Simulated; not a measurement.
## Charge state 0 of B_i (void) in SiO2 (P3_121)

How does the lattice of SiO2 (P3_121) respond to B_i (void) at charge 0, and which states lie at the filling edge? The model is a cell of 72 host atoms with 1 B put in.

Method: plane-wave PAW DFT, r2SCAN; relaxation and single points of a defect supercell.

## Step 1: The starting structure

The cell holds 73 atoms: 24 Si, 48 O and 1 B. Cell: a = 9.842 Å, b = 9.842 Å, c = 10.833 Å, α = 90.0°, β = 90.0°, γ = 120.0°. It derives from SiO2 (space group P3_121). Nearest the centre at fractional (1.000, 0.173, 0.083): B73 at 0.00 Å, O54 at 2.26 Å, O6 at 2.26 Å, O59 at 2.27 Å, O7 at 2.27 Å, O13 at 2.39 Å, O44 at 2.39 Å, Si1 at 2.47 Å.

Structure file:

```xyz
73
Lattice="9.8422 0.0000 0.0000 -4.9211 8.5236 0.0000 0.0000 0.0000 10.8331" Properties=species:S:1:pos:R:3 pbc="T T T"
Si    1.3066    2.2631    0.0000
Si   -1.1539    1.9987    3.6110
Si    2.3079    0.0000    1.8055
O     0.3072    1.7610    4.2497
O     0.7818    3.6474    0.6387
O    -1.0891    3.1152    2.4442
O     1.3715    1.1466    1.1668
O     3.2424    0.6144    2.9723
O     2.7678    2.5008    4.7778
Si    1.3066    2.2631    5.4165
Si   -1.1539    1.9987    9.0276
Si    2.3079    0.0000    7.2220
O     0.3072    1.7610    9.6663
O     0.7818    3.6474    6.0552
O    -1.0891    3.1152    7.8608
O     1.3715    1.1466    6.5833
O     3.2424    0.6144    8.3889
O     2.7678    2.5008   10.1944
Si   -1.1539    6.5249    0.0000
Si   -3.6145    6.2605    3.6110
Si   -0.1527    4.2618    1.8055
O    -2.1533    6.0228    4.2497
O    -1.6787    7.9092    0.6387
O    -3.5496    7.3770    2.4442
O    -1.0891    5.4084    1.1668
O     0.7818    4.8762    2.9723
O     0.3072    6.7626    4.7778
Si   -1.1539    6.5249    5.4165
Si   -3.6145    6.2605    9.0276
Si   -0.1527    4.2618    7.2220
O    -2.1533    6.0228    9.6663
O    -1.6787    7.9092    6.0552
O    -3.5496    7.3770    7.8608
O    -1.0891    5.4084    6.5833
O     0.7818    4.8762    8.3889
O     0.3072    6.7626   10.1944
Si    6.2277    2.2631    0.0000
Si    3.7672    1.9987    3.6110
Si    7.2290    0.0000    1.8055
O     5.2283    1.7610    4.2497
O     5.7029    3.6474    0.6387
O     3.8320    3.1152    2.4442
O     6.2926    1.1466    1.1668
O     8.1635    0.6144    2.9723
O     7.6889    2.5008    4.7778
Si    6.2277    2.2631    5.4165
Si    3.7672    1.9987    9.0276
Si    7.2290    0.0000    7.2220
O     5.2283    1.7610    9.6663
O     5.7029    3.6474    6.0552
O     3.8320    3.1152    7.8608
O     6.2926    1.1466    6.5833
O     8.1635    0.6144    8.3889
O     7.6889    2.5008   10.1944
Si    3.7672    6.5249    0.0000
Si    1.3066    6.2605    3.6110
Si    4.7684    4.2618    1.8055
O     2.7678    6.0228    4.2497
O     3.2424    7.9092    0.6387
O     1.3715    7.3770    2.4442
O     3.8320    5.4084    1.1668
O     5.7029    4.8762    2.9723
O     5.2283    6.7626    4.7778
Si    3.7672    6.5249    5.4165
Si    1.3066    6.2605    9.0276
Si    4.7684    4.2618    7.2220
O     2.7678    6.0228    9.6663
O     3.2424    7.9092    6.0552
O     1.3715    7.3770    7.8608
O     3.8320    5.4084    6.5833
O     5.7029    4.8762    8.3889
O     5.2283    6.7626   10.1944
B     8.9886    1.4785    0.9028
```

Known beforehand: the electronic dielectric constant, (2.49, 2.49, 2.52), and the static one, (4.64, 4.64, 4.86), computed on the host (DFPT, PBEsol, on the r2SCAN cell), and a cell off the functional's own equilibrium shifts the ionic part.

The cell's shortest repeat is 9.8 Å.

The total moment is held at 1 μB.

## Step 2: Relaxing the atoms, r2SCAN

Random displacements of about 0.05 Å break the site symmetry at the start, so that the relaxation can reach a distorted minimum if there is one. Forces are taken at one point at (¼, ¼, ¼). The electron count is odd, so at least one spin is unpaired; this run locks the moment at 1 μB.

Input file q0_M1.relax/input.yaml:

```yaml
crystal:
  lattice:
    - [4.92110207, 0.0, 0.0]
    - [-2.46055103, 4.2617994, 0.0]
    - [0.0, 0.0, 5.41653476]
  atoms:
    - { symbol: Si, position: [0.53102872, 0.53102872, 0.0] }
    - { symbol: Si, position: [0.0, 0.46897128, 0.66666667] }
    - { symbol: Si, position: [0.46897128, 0.0, 0.33333333] }
    - { symbol: O, position: [0.26903805, 0.413213, 0.78458424] }
    - { symbol: O, position: [0.586787, 0.85582505, 0.11791757] }
    - { symbol: O, position: [0.14417495, 0.73096195, 0.4512509] }
    - { symbol: O, position: [0.413213, 0.26903805, 0.21541576] }
    - { symbol: O, position: [0.73096195, 0.14417495, 0.5487491] }
    - { symbol: O, position: [0.85582505, 0.586787, 0.88208243] }
  supercell: [2, 2, 2]
  defects:
    - { interstitial: { symbol: B, position: [1.0, 0.173454, 0.083333] } }
basis:
  ecutwfc: 500
  xc_grid: 2
hamiltonian:
  xc: r2scan
  pseudopotentials: { kind: paw, paw: { folder: soft_1 } }
kpoints:
  mp_grid: { grid: [1, 1, 1], shift: [0.25, 0.25, 0.25] }
magnetization:
  spin_polarized: true
  initial_magnetization: 1
  spin_locking: { lock_magnetization: hard }
scf:
  occupations: { method: fixed }
  max_iter: 80
output:
  forces: true
  charged_corrections: { epsilon: [2.49, 2.49, 2.52], static_epsilon: [4.64, 4.64, 4.86] }
relax:
  f_tol: 0.02
  max_steps: 80
  random_displacement: { amplitude: 0.05, seed: 3676 }
checkpoint:
  write: "../q0_M1.relax.run"
  compress: false
  write_wavefunctions: true
  write_every: 100000
```

The run is started by

```
> dft run input.yaml --threads 4 --pin off --max-ram 15073MiB --backend cpu --events-out ev --progress --plain --runs-dir out
```

Numbers of over 12 decimals in the logs are rounded to 6 here.

The log of the run:

```text
[... repeated set-up lines and file paths are left out, and long positions are rounded to six places ...]
Warning: This run holds its total moment fixed (magnetization.spin_locking.lock_magnetization: hard) and mixes its density by anderson or broyden (scf.mixing.algorithm, typed or taken by auto). [...]
Engine: dft, aarch64-unknown-linux-gnu
Pseudopotentials: kind: paw
Pseudopotential: Si, paw, valence charge 4, recommended cutoff 500 eV (meta_gga), soft_1/Si.paw
Pseudopotential: O, paw, valence charge 6, recommended cutoff 500 eV (meta_gga), soft_1/O.paw
Pseudopotential: B, paw, valence charge 3, recommended cutoff 500 eV (meta_gga), soft_1/B.paw
Functional definition: r2SCAN
  parameter k0 = 0.174
  parameter k1 = 0.065
  parameter a1 = 4.9479
  exchange = r2scan_x(k0 = k0, k1 = k1, a1 = a1)
  correlation = r2scan_c
Crystal: 73 atoms, lattice volume = 908.797 Å³
Basis set: ecut = 500 eV, 23025 PW (Γ), exchange–correlation on 144×144×160 points (8 copies of the dense FFT grid, shifted against one another)
Bands: 267, of which v1, the nominal top of the filled ones, is band 194 counted from 1 (193 counted from 0)
Symmetry: 1 space group operations
k-points: 1
Non-local potential: Si, projectors of the file, l = 0: 2, l = 1: 2, l = 2: 1
Non-local potential: O, projectors of the file, l = 0: 2, l = 1: 2, l = 2: 1
Non-local potential: B, projectors of the file, l = 0: 2, l = 1: 2, l = 2: 1
PAW form: soft (Blöchl's): semilocal exchange-correlation on the pseudo side does not see the compensation charge
PAW frozen core: Si, regenerated for the run's functional (the file was generated under x = pbe(κ = 0.804, μ = 0.219515), c = pbe(β = 0.066725))
PAW frozen core: O, regenerated for the run's functional (the file was generated under x = pbe(κ = 0.804, μ = 0.219515), c = pbe(β = 0.066725))
PAW frozen core: B, regenerated for the run's functional (the file was generated under x = pbe(κ = 0.804, μ = 0.219515), c = pbe(β = 0.066725))
PAW one-centre angular grid: Si, 302 points (default); XC on 160 Gauss nodes
PAW one-centre angular grid: O, 302 points (default); XC on 160 Gauss nodes
PAW one-centre angular grid: B, 302 points (default); XC on 223 of its mesh's 2233 points in the sphere
Initial density: superposition of atomic densities (chi_scale 0.1, normalization cell, long waves kept (reshape's long-wave potential 0.25 eV rms))
Starting moments: Σ|m| = 1 μB on 73 of 73 sites
Initial wavefunctions: pseudopotential atomic-orbital guess
Functional: x = r2scan, c = r2scan; τ floored in thin density (d = 2e-4 eV/Å³)
SCF iter   1: F=—  HF=-42896.243572 eV  |F-HF|=—  |Δ(HF+E_count)|=         —  Δρ=6.55e-2 (↑6.53e-2 ↓6.55e-2)  dr2=1.41e2  dr2_τ=4.11e0  dr2_m=2.34e-1  M=1.000 μB ∫|m|=1.043 μB  β_m=1.20  ethr=3.10e-3  ⟨swp⟩=4.0  Hψ=1740  notcnv=0  defer=142
preconditioner: auto → Resta (q_TF=auto, 2.366 Å⁻¹)  ε∞=2.9  [insulator: Δε(μ)=1.241 eV  Ē_g=15.121 eV  n_scr=212 (ndim 8)  ℏωp=21.0 eV  f_vac=0.004  ε∞_Penn≈2.9]
spin=Collinear: Resta preconditioning applied to the charge; magnetization (m = ρ↑ − ρ↓) channel mixes plain (no charge-response kernel on spin).
SCF iter   2: F=—  HF=-42869.624305 eV  |F-HF|=—  |Δ(HF+E_count)|=    2.66e1  Δρ=3.27e-2 (↑3.27e-2 ↓3.25e-2)  dr2=3.72e1  dr2_τ=4.18e-1  dr2_m=7.02e-3  M=1.000 μB ∫|m|=1.174 μB  β_m=1.20  ethr=3.10e-3  ⟨swp⟩=3.0  Hψ=952  notcnv=0  defer=143  κ⁻¹=1.0e0(r=1)
SCF iter   3: F=—  HF=-42866.790412 eV  |F-HF|=—  |Δ(HF+E_count)|=    2.83e0  Δρ=1.65e-2 (↑1.63e-2 ↓1.65e-2)  dr2=5.23e0  dr2_τ=8.77e-2  dr2_m=4.42e-3  M=1.000 μB ∫|m|=1.213 μB  β_m=1.20  ethr=3.10e-3  ⟨swp⟩=3.0  Hψ=921  notcnv=0  defer=143  κ⁻¹=5.1e-2(r=2)
SCF iter   4: F=—  HF=-42867.434010 eV  |F-HF|=—  |Δ(HF+E_count)|=   6.44e-1  Δρ=1.01e-2 (↑1.00e-2 ↓1.01e-2)  dr2=1.65e0  dr2_τ=3.71e-2  dr2_m=1.20e-3  M=1.000 μB ∫|m|=1.189 μB  β_m=1.20  ethr=1.35e-3  ⟨swp⟩=3.0  Hψ=410  notcnv=0  defer=142  κ⁻¹=8.0e-3(r=3)
SCF iter   5: F=—  HF=-42867.716179 eV  |F-HF|=—  |Δ(HF+E_count)|=   2.82e-1  Δρ=1.38e-3 (↑1.31e-3 ↓1.38e-3)  dr2=5.29e-2  dr2_τ=1.01e-3  dr2_m=1.23e-3  M=1.000 μB ∫|m|=1.175 μB  β_m=1.20  ethr=4.25e-4  ⟨swp⟩=3.5  Hψ=854  notcnv=0  defer=143  κ⁻¹=2.3e-4(r=4)
SCF iter   6: F=—  HF=-42867.736448 eV  |F-HF|=—  |Δ(HF+E_count)|=   2.03e-2  Δρ=9.11e-4 (↑8.78e-4 ↓9.11e-4)  dr2=2.19e-2  dr2_τ=4.76e-4  dr2_m=1.86e-4  M=1.000 μB ∫|m|=1.167 μB  β_m=1.20  ethr=1.37e-5  ⟨swp⟩=3.0  Hψ=626  notcnv=0  defer=143  κ⁻¹=1.4e-4(r=5)
SCF iter   7: F=—  HF=-42867.749135 eV  |F-HF|=—  |Δ(HF+E_count)|=   1.27e-2  Δρ=3.29e-4 (↑3.29e-4 ↓3.23e-4)  dr2=2.10e-3  dr2_τ=5.17e-5  dr2_m=6.39e-5  M=1.000 μB ∫|m|=1.159 μB  β_m=1.20  ethr=5.66e-6  ⟨swp⟩=4.0  Hψ=668  notcnv=0  defer=143  κ⁻¹=1.4e-5(r=6)
SCF iter   8: F=—  HF=-42867.751450 eV  |F-HF|=—  |Δ(HF+E_count)|=   2.31e-3  Δρ=1.75e-4 (↑1.71e-4 ↓1.75e-4)  dr2=7.75e-4  dr2_τ=1.38e-5  dr2_m=4.66e-6  M=1.000 μB ∫|m|=1.154 μB  β_m=1.20  ethr=5.43e-7  ⟨swp⟩=2.0  Hψ=731  notcnv=0  defer=143  κ⁻¹=5.3e-6(r=7)
SCF iter   9: F=—  HF=-42867.752081 eV  |F-HF|=—  |Δ(HF+E_count)|=   6.32e-4  Δρ=6.97e-5 (↑6.97e-5 ↓6.72e-5)  dr2=1.31e-4  dr2_τ=2.16e-6  dr2_m=1.15e-6  M=1.000 μB ∫|m|=1.154 μB  β_m=1.20  ethr=2.00e-7  ⟨swp⟩=2.0  Hψ=677  notcnv=0  defer=143  κ⁻¹=1.0e-6(r=8)
SCF iter  10: F=—  HF=-42867.752184 eV  |F-HF|=—  |Δ(HF+E_count)|=   1.03e-4  Δρ=2.59e-5 (↑2.52e-5 ↓2.59e-5)  dr2=1.51e-5  dr2_τ=3.79e-7  dr2_m=1.96e-7  M=1.000 μB ∫|m|=1.155 μB  β_m=1.20  ethr=3.39e-8  ⟨swp⟩=2.5  Hψ=689  notcnv=0  defer=143  κ⁻¹=5.3e-7(r=8)
SCF iter  11: F=-42867.752202 eV  HF=-42867.752197 eV  |F-HF|=4.13e-6  |Δ(HF+E_count)|=   1.34e-5  Δρ=1.36e-5 (↑1.36e-5 ↓1.36e-5)  dr2=3.90e-6  dr2_τ=1.18e-7  dr2_m=4.89e-8  M=1.000 μB ∫|m|=1.155 μB  ethr=2.58e-9  ⟨swp⟩=4.0  Hψ=1415  notcnv=0
SCF 1 converged in 11 iterations: F = -42867.752202 eV  dr2 = 3.90e-6
  greatest PAW one-centre occupation: 0.881 electrons in one spin orbital (limit 2), on the O atom at site 6 (counted from 0), in its partial waves of l = 0
relax step   1: F+E_penalty+E_count = -42867.75220156 eV  Δ(F+E_penalty+E_count) = +0.000e0 eV  max|allowed force component| = 4.361e0 eV/Å  Δτ_max = 0.0000 Å  (11 SCF iters, dr2 threshold 1.00e-5 eV, accepted)
[... the SCF cycles and remarks between the steps are left out from here to the last step ...]
relax step   2: F+E_penalty+E_count = -42870.02936254 eV  Δ(F+E_penalty+E_count) = -2.277e0 eV  max|allowed force component| = 2.612e0 eV/Å  Δτ_max = 0.1312 Å  (7 SCF iters, dr2 threshold 1.00e-4 eV, accepted)
[...]
relax step  13: F+E_penalty+E_count = -42872.08062787 eV  Δ(F+E_penalty+E_count) = -1.000e-1 eV  max|allowed force component| = 6.426e-1 eV/Å  Δτ_max = 0.0944 Å  (13 SCF iters, accepted)
relax step  14: F+E_penalty+E_count = -42872.12689418 eV  Δ(F+E_penalty+E_count) = -4.627e-2 eV  max|allowed force component| = 9.181e-1 eV/Å  Δτ_max = 0.0956 Å  (7 SCF iters, dr2 threshold 1.00e-4 eV, accepted)
relax step  15: F+E_penalty+E_count = -42872.20988547 eV  Δ(F+E_penalty+E_count) = -8.299e-2 eV  max|allowed force component| = 7.442e-1 eV/Å  Δτ_max = 0.1500 Å  (8 SCF iters, dr2 threshold 1.00e-4 eV, accepted)
relax step  16: F+E_penalty+E_count = -42872.23158643 eV  Δ(F+E_penalty+E_count) = -2.170e-2 eV  max|allowed force component| = 4.566e-1 eV/Å  Δτ_max = 0.1540 Å  (7 SCF iters, dr2 threshold 1.00e-4 eV, accepted)
relax step  17: F+E_penalty+E_count = -42872.28368360 eV  Δ(F+E_penalty+E_count) = -5.210e-2 eV  max|allowed force component| = 9.721e-2 eV/Å  Δτ_max = 0.0694 Å  (7 SCF iters, dr2 threshold 7.85e-5 eV, accepted)
relax step  18: F+E_penalty+E_count = -42872.28685573 eV  Δ(F+E_penalty+E_count) = -3.172e-3 eV  max|allowed force component| = 6.301e-2 eV/Å  Δτ_max = 0.0239 Å  (8 SCF iters, dr2 threshold 5.91e-7 eV, accepted)
relax step  19: F+E_penalty+E_count = -42872.28705633 eV  Δ(F+E_penalty+E_count) = -2.006e-4 eV  max|allowed force component| = 7.413e-2 eV/Å  Δτ_max = 0.0235 Å  (9 SCF iters, accepted)
relax step  20: F+E_penalty+E_count = -42872.28880414 eV  Δ(F+E_penalty+E_count) = -1.748e-3 eV  max|allowed force component| = 1.552e-2 eV/Å  Δτ_max = 0.0115 Å  (7 SCF iters, dr2 threshold 2.31e-6 eV, accepted)
iter 1 solved again at ethr=5.99e-11 eV; its pass at ethr=3.10e-3 eV (dr2=2.32e-7 eV) is discarded
SCF iter   1: F=—  HF=-42872.288804 eV  |F-HF|=—  |Δ(HF+E_count)|=         —  Δρ=3.14e-6 (↑3.07e-6 ↓3.14e-6)  dr2=2.32e-7  dr2_τ=5.77e-9  dr2_m=2.02e-9  M=1.000 μB ∫|m|=1.106 μB  β_m=1.20  ethr=5.99e-11  ⟨swp⟩=1.0  Hψ=1216  notcnv=0  defer=138
SCF iter   2: F=—  HF=-42872.288804 eV  |F-HF|=—  |Δ(HF+E_count)|=   1.20e-7  Δρ=2.26e-6 (↑2.25e-6 ↓2.26e-6)  dr2=1.33e-7  dr2_τ=2.64e-9  dr2_m=1.44e-10  M=1.000 μB ∫|m|=1.106 μB  β_m=1.20  ethr=5.99e-11  ⟨swp⟩=2.0  Hψ=400  notcnv=0  defer=138  κ⁻¹=1.0e0(r=1)
SCF iter   3: F=-42872.288804 eV  HF=-42872.288804 eV  |F-HF|=2.25e-8  |Δ(HF+E_count)|=   1.49e-7  Δρ=8.05e-7 (↑7.73e-7 ↓8.05e-7)  dr2=2.16e-8  dr2_τ=4.09e-10  dr2_m=2.85e-10  M=1.000 μB ∫|m|=1.106 μB  ethr=2.58e-11  ⟨swp⟩=4.0  Hψ=1322  notcnv=0
SCF 21 converged in 3 iterations: F = -42872.288804 eV  dr2 = 2.16e-8
relax step  21: F+E_penalty+E_count = -42872.28880419 eV  Δ(F+E_penalty+E_count) = -4.852e-8 eV  max|allowed force component| = 1.555e-2 eV/Å  Δτ_max = 0.0000 Å  (3 SCF iters, accepted)
NSCF: frozen V_eff on 1 k-points
the band table was solved once a step of the walk had ended and its energy, with any forces and stress, was formed, with the checks that follow a solve (2935 applications of the Hamiltonian). They found nothing against the state; [...]
iter 1 solved again at ethr=5.57e-12 eV; its pass at ethr=3.10e-3 eV (dr2=2.16e-8 eV) is discarded
SCF iter   1: F=—  HF=-42872.288804 eV  |F-HF|=—  |Δ(HF+E_count)|=         —  Δρ=8.05e-7 (↑7.73e-7 ↓8.05e-7)  dr2=2.16e-8  dr2_τ=4.09e-10  dr2_m=2.84e-10  M=1.000 μB ∫|m|=1.106 μB  β_m=1.20  ethr=5.57e-12  ⟨swp⟩=1.0  Hψ=1490  notcnv=0
SCF iter   2: F=-42872.288804 eV  HF=-42872.288804 eV  |F-HF|=1.38e-8  |Δ(HF+E_count)|=   1.06e-8  Δρ=5.74e-7 (↑5.73e-7 ↓5.74e-7)  dr2=1.29e-8  dr2_τ=1.47e-10  dr2_m=1.53e-11  M=1.000 μB ∫|m|=1.106 μB  ethr=5.57e-12  ⟨swp⟩=3.0  Hψ=1027  notcnv=0
SCF 22 converged in 2 iterations: F = -42872.288804 eV  dr2 = 1.29e-8
NSCF: frozen V_eff on 1 k-points
the band table was solved once a step of the walk had ended and its energy, with any forces and stress, was formed, with the checks that follow a solve (1862 applications of the Hamiltonian). They found nothing against the state; [...]
SCF converged after 2 iterations
Stability not checked: this state was not tested for a lower state beside it, because the mixer in use, unlike msr1, does not test its closes by its own steps (another_mixer; see scf.mixing.algorithm and scf.lower_state_search)
Magnetization: 1.0000 μB (194.0000 up, 193.0000 down)
Absolute magnetization: 1.1078 μB (∫|ρ↑−ρ↓|, with the PAW one-centre terms)
Spin contamination: 0.0065 ħ² per cell (⟨S²⟩ above its minimum at these occupations)
Per-site moments (μB) at R_I (Å): [(0.000175802, 0.661557), (0.000348619, 0.658458), (0.000703837, 0.662425), [... 70 left out ...]
Free energy (F): -42872.288804 eV
Harris-Foulkes:  -42872.288804 eV  (|F-HF|=1.38e-8)
Internal energy: -42872.288804 eV  (E = F + TS)
E sigma→0 (E₀):  -42872.288804 eV
Fermi energy:    6.011189 (↑ 6.011189, ↓ 4.706297) eV
--- Per-component energies (eV) ---
  E_band       = -1893.874707
  E_kinetic    = 9444.379701
  E_local      = -23351.836823  (includes V_loc(G=0)·N_el)
  E_nonlocal   = 2998.239955
  E_hartree    = 8578.996031
  E_xc         = -4752.302462
  E_vxc        = -6262.859433  (∫ρ·V_xc dr)
  E_paw        = -20482.056915  (= ΣΔE_a)
  E_vpaw       = -2270.434466  (= ΣTr[D̂ρ^β])
  E_aug_tail   = 0.013568  (compensation charges beyond the density's cutoff)
  E_vtau       = 390.630855  (kinetic-family band-sum trace: ∫τ·v_τ [+ j·A + Jᵃ·Aᵃ] dr)
  E_ewald      = -15304.335848
  E_core_change = -3.386011  (= ΣΔE_core)
  E_smearing   = -0.000000  (= −TS)
  E_closure    = -0.000000  (closes the sum)
  Σ components = -42872.288804   (vs F -42872.288804, Δ=0.00e0)
--- Forces (eV/Å), atoms counted from 1 ---
  atom   1  Si    -0.00983103     0.00178584     0.00169840
  atom   2  Si    -0.00121325     0.00149351    -0.00446806
  [... 2 atoms left out ...]
  atom   5  O     -0.00669482    -0.00298566     0.00435535
  atom   6  O      0.01110144     0.00295917     0.00286305
  atom   7  O      0.00309555     0.00006474    -0.00301568
  [... 5 atoms left out ...]
  atom  13  O     -0.00539795     0.00502087     0.00430569
  [... 25 atoms left out ...]
  atom  39  Si    -0.00175566     0.00991829    -0.00583588
  [... 4 atoms left out ...]
  atom  44  O     -0.00016432     0.00600181    -0.01085277
  [... 9 atoms left out ...]
  atom  54  O      0.01150636    -0.00535606     0.01556282
  [... 4 atoms left out ...]
  atom  59  O     -0.00727835     0.00156688     0.00749796
  [... 13 atoms left out ...]
  atom  73  B      0.00686274    -0.00463269    -0.01388576
  max |Σ_I F_I| component: 1.58e-3 eV/Å
--- Band table (eV) ---
  k-point 0 ↑: bands = ["-18.6048", "-18.3034", "-17.9621", "-17.9272", [... 259 left out ...] "14.9829", "15.0033", "15.1009", "15.1531"]
  k-point 0 ↓: bands = ["-18.5532", "-18.2688", "-17.9535", "-17.9226", [... 259 left out ...] "15.0100", "15.0168", "15.1368", "15.1739"]
--- Relaxed structure (21 steps of the walk, 20 accepted, 0 SCFs on fresh bases) ---
  F+E_penalty+E_count = -42872.28880419 eV   max|allowed force component| = 1.555e-2 eV/Å
  atoms:
    - { symbol: Si, position: [0.274855, 0.263111, 2.1634315315038792e-5] }
    - { symbol: Si, position: [-0.007644, 0.227465, 0.337530] }
    [... 2 atoms left out ...]
    - { symbol: O, position: [0.311409, 0.427823, 0.062038] }
    - { symbol: O, position: [0.065006, 0.342713, 0.205606] }
    - { symbol: O, position: [0.220336, 0.130517, 0.104514] }
    [... 5 atoms left out ...]
    - { symbol: O, position: [0.150831, 0.216741, 0.886159] }
    [... 25 atoms left out ...]
    - { symbol: Si, position: [0.759187, 0.022752, 0.158639] }
    [... 4 atoms left out ...]
    - { symbol: O, position: [0.843705, 0.062262, 0.302665] }
    [... 9 atoms left out ...]
    - { symbol: O, position: [0.932907, 0.280782, 0.969139] }
    [... 4 atoms left out ...]
    - { symbol: O, position: [0.781990, 0.909582, 0.057665] }
    [... 13 atoms left out ...]
    - { symbol: B, position: [-0.032217, 0.212036, 0.095105] }
```

Wall time 13 min (4 threads of Arm Neoverse V2, shared host); peak memory 3.6 GiB.

The steps of the relaxation:

```csv
step,energy less that of the first step (eV),largest force component (eV/Å)
1,0.0000,4.3615
2,-2.2772,2.6125
3,-3.8763,0.6757
4,-3.9820,0.5810
5,-4.0908,0.3540
6,-4.1360,0.2550
7,-4.1585,0.1218
8,-4.1790,0.1548
9,-4.1873,0.1876
10,-4.1971,0.1798
11,-4.2284,0.6037
12,-4.0213,1.5935
13,-4.3284,0.6426
14,-4.3747,0.9181
15,-4.4577,0.7442
16,-4.4794,0.4566
17,-4.5315,0.0972
18,-4.5347,0.0630
19,-4.5349,0.0741
20,-4.5366,0.0155
21,-4.5366,0.0155
```

Relaxation step 12 was tried and not accepted.

The atoms that moved most (Å, from the sites as typed, ahead of the random displacement, the mean shift of all atoms taken out):

```csv
atom,dx,dy,dz,length
B73,-0.508,0.328,0.130,0.619
O43,-0.333,-0.259,-0.153,0.449
O44,-0.167,-0.085,0.309,0.361
O54,0.110,-0.108,0.307,0.343
O6,0.041,-0.195,-0.215,0.293
O49,0.115,0.135,-0.181,0.254
Si39,0.130,0.193,-0.085,0.248
O15,-0.086,0.134,0.178,0.239
```

The largest force component ends at 0.0156 eV/Å, within the tolerance of 0.02 eV/Å. The energy fell by 4.54 eV, counted from the randomly displaced start.

Neighbours of B73 at the end:

```csv
atom,distance (Å)
O54,1.634
O6,1.665
Si39,2.082
Si37,2.581
O44,2.631
O59,2.632
Si2,2.635
O43,2.683
```

Among the atoms that came to bonding distance: O6–B73 1.66 Å (from 2.26); O54–B73 1.63 Å (from 2.26).

(Continued in part 2 of 2.)

[Logs are printed without paths, hosts, clocks, repeated set-up lines and the standing remarks that a program may print on its own settings, such as how far it seeks lower states.]

[Hosts, paths, dates, database ids (printed as entryN), source tags and the programs' standing remarks are cut or masked in the printed files.]

[A defect's name tells the site on which it was built; relaxed atoms can leave that site.]

[For some hosts the program warned that the k-mesh of the response run may be too coarse for force constants and the static dielectric constant; such warnings are not shown here.]
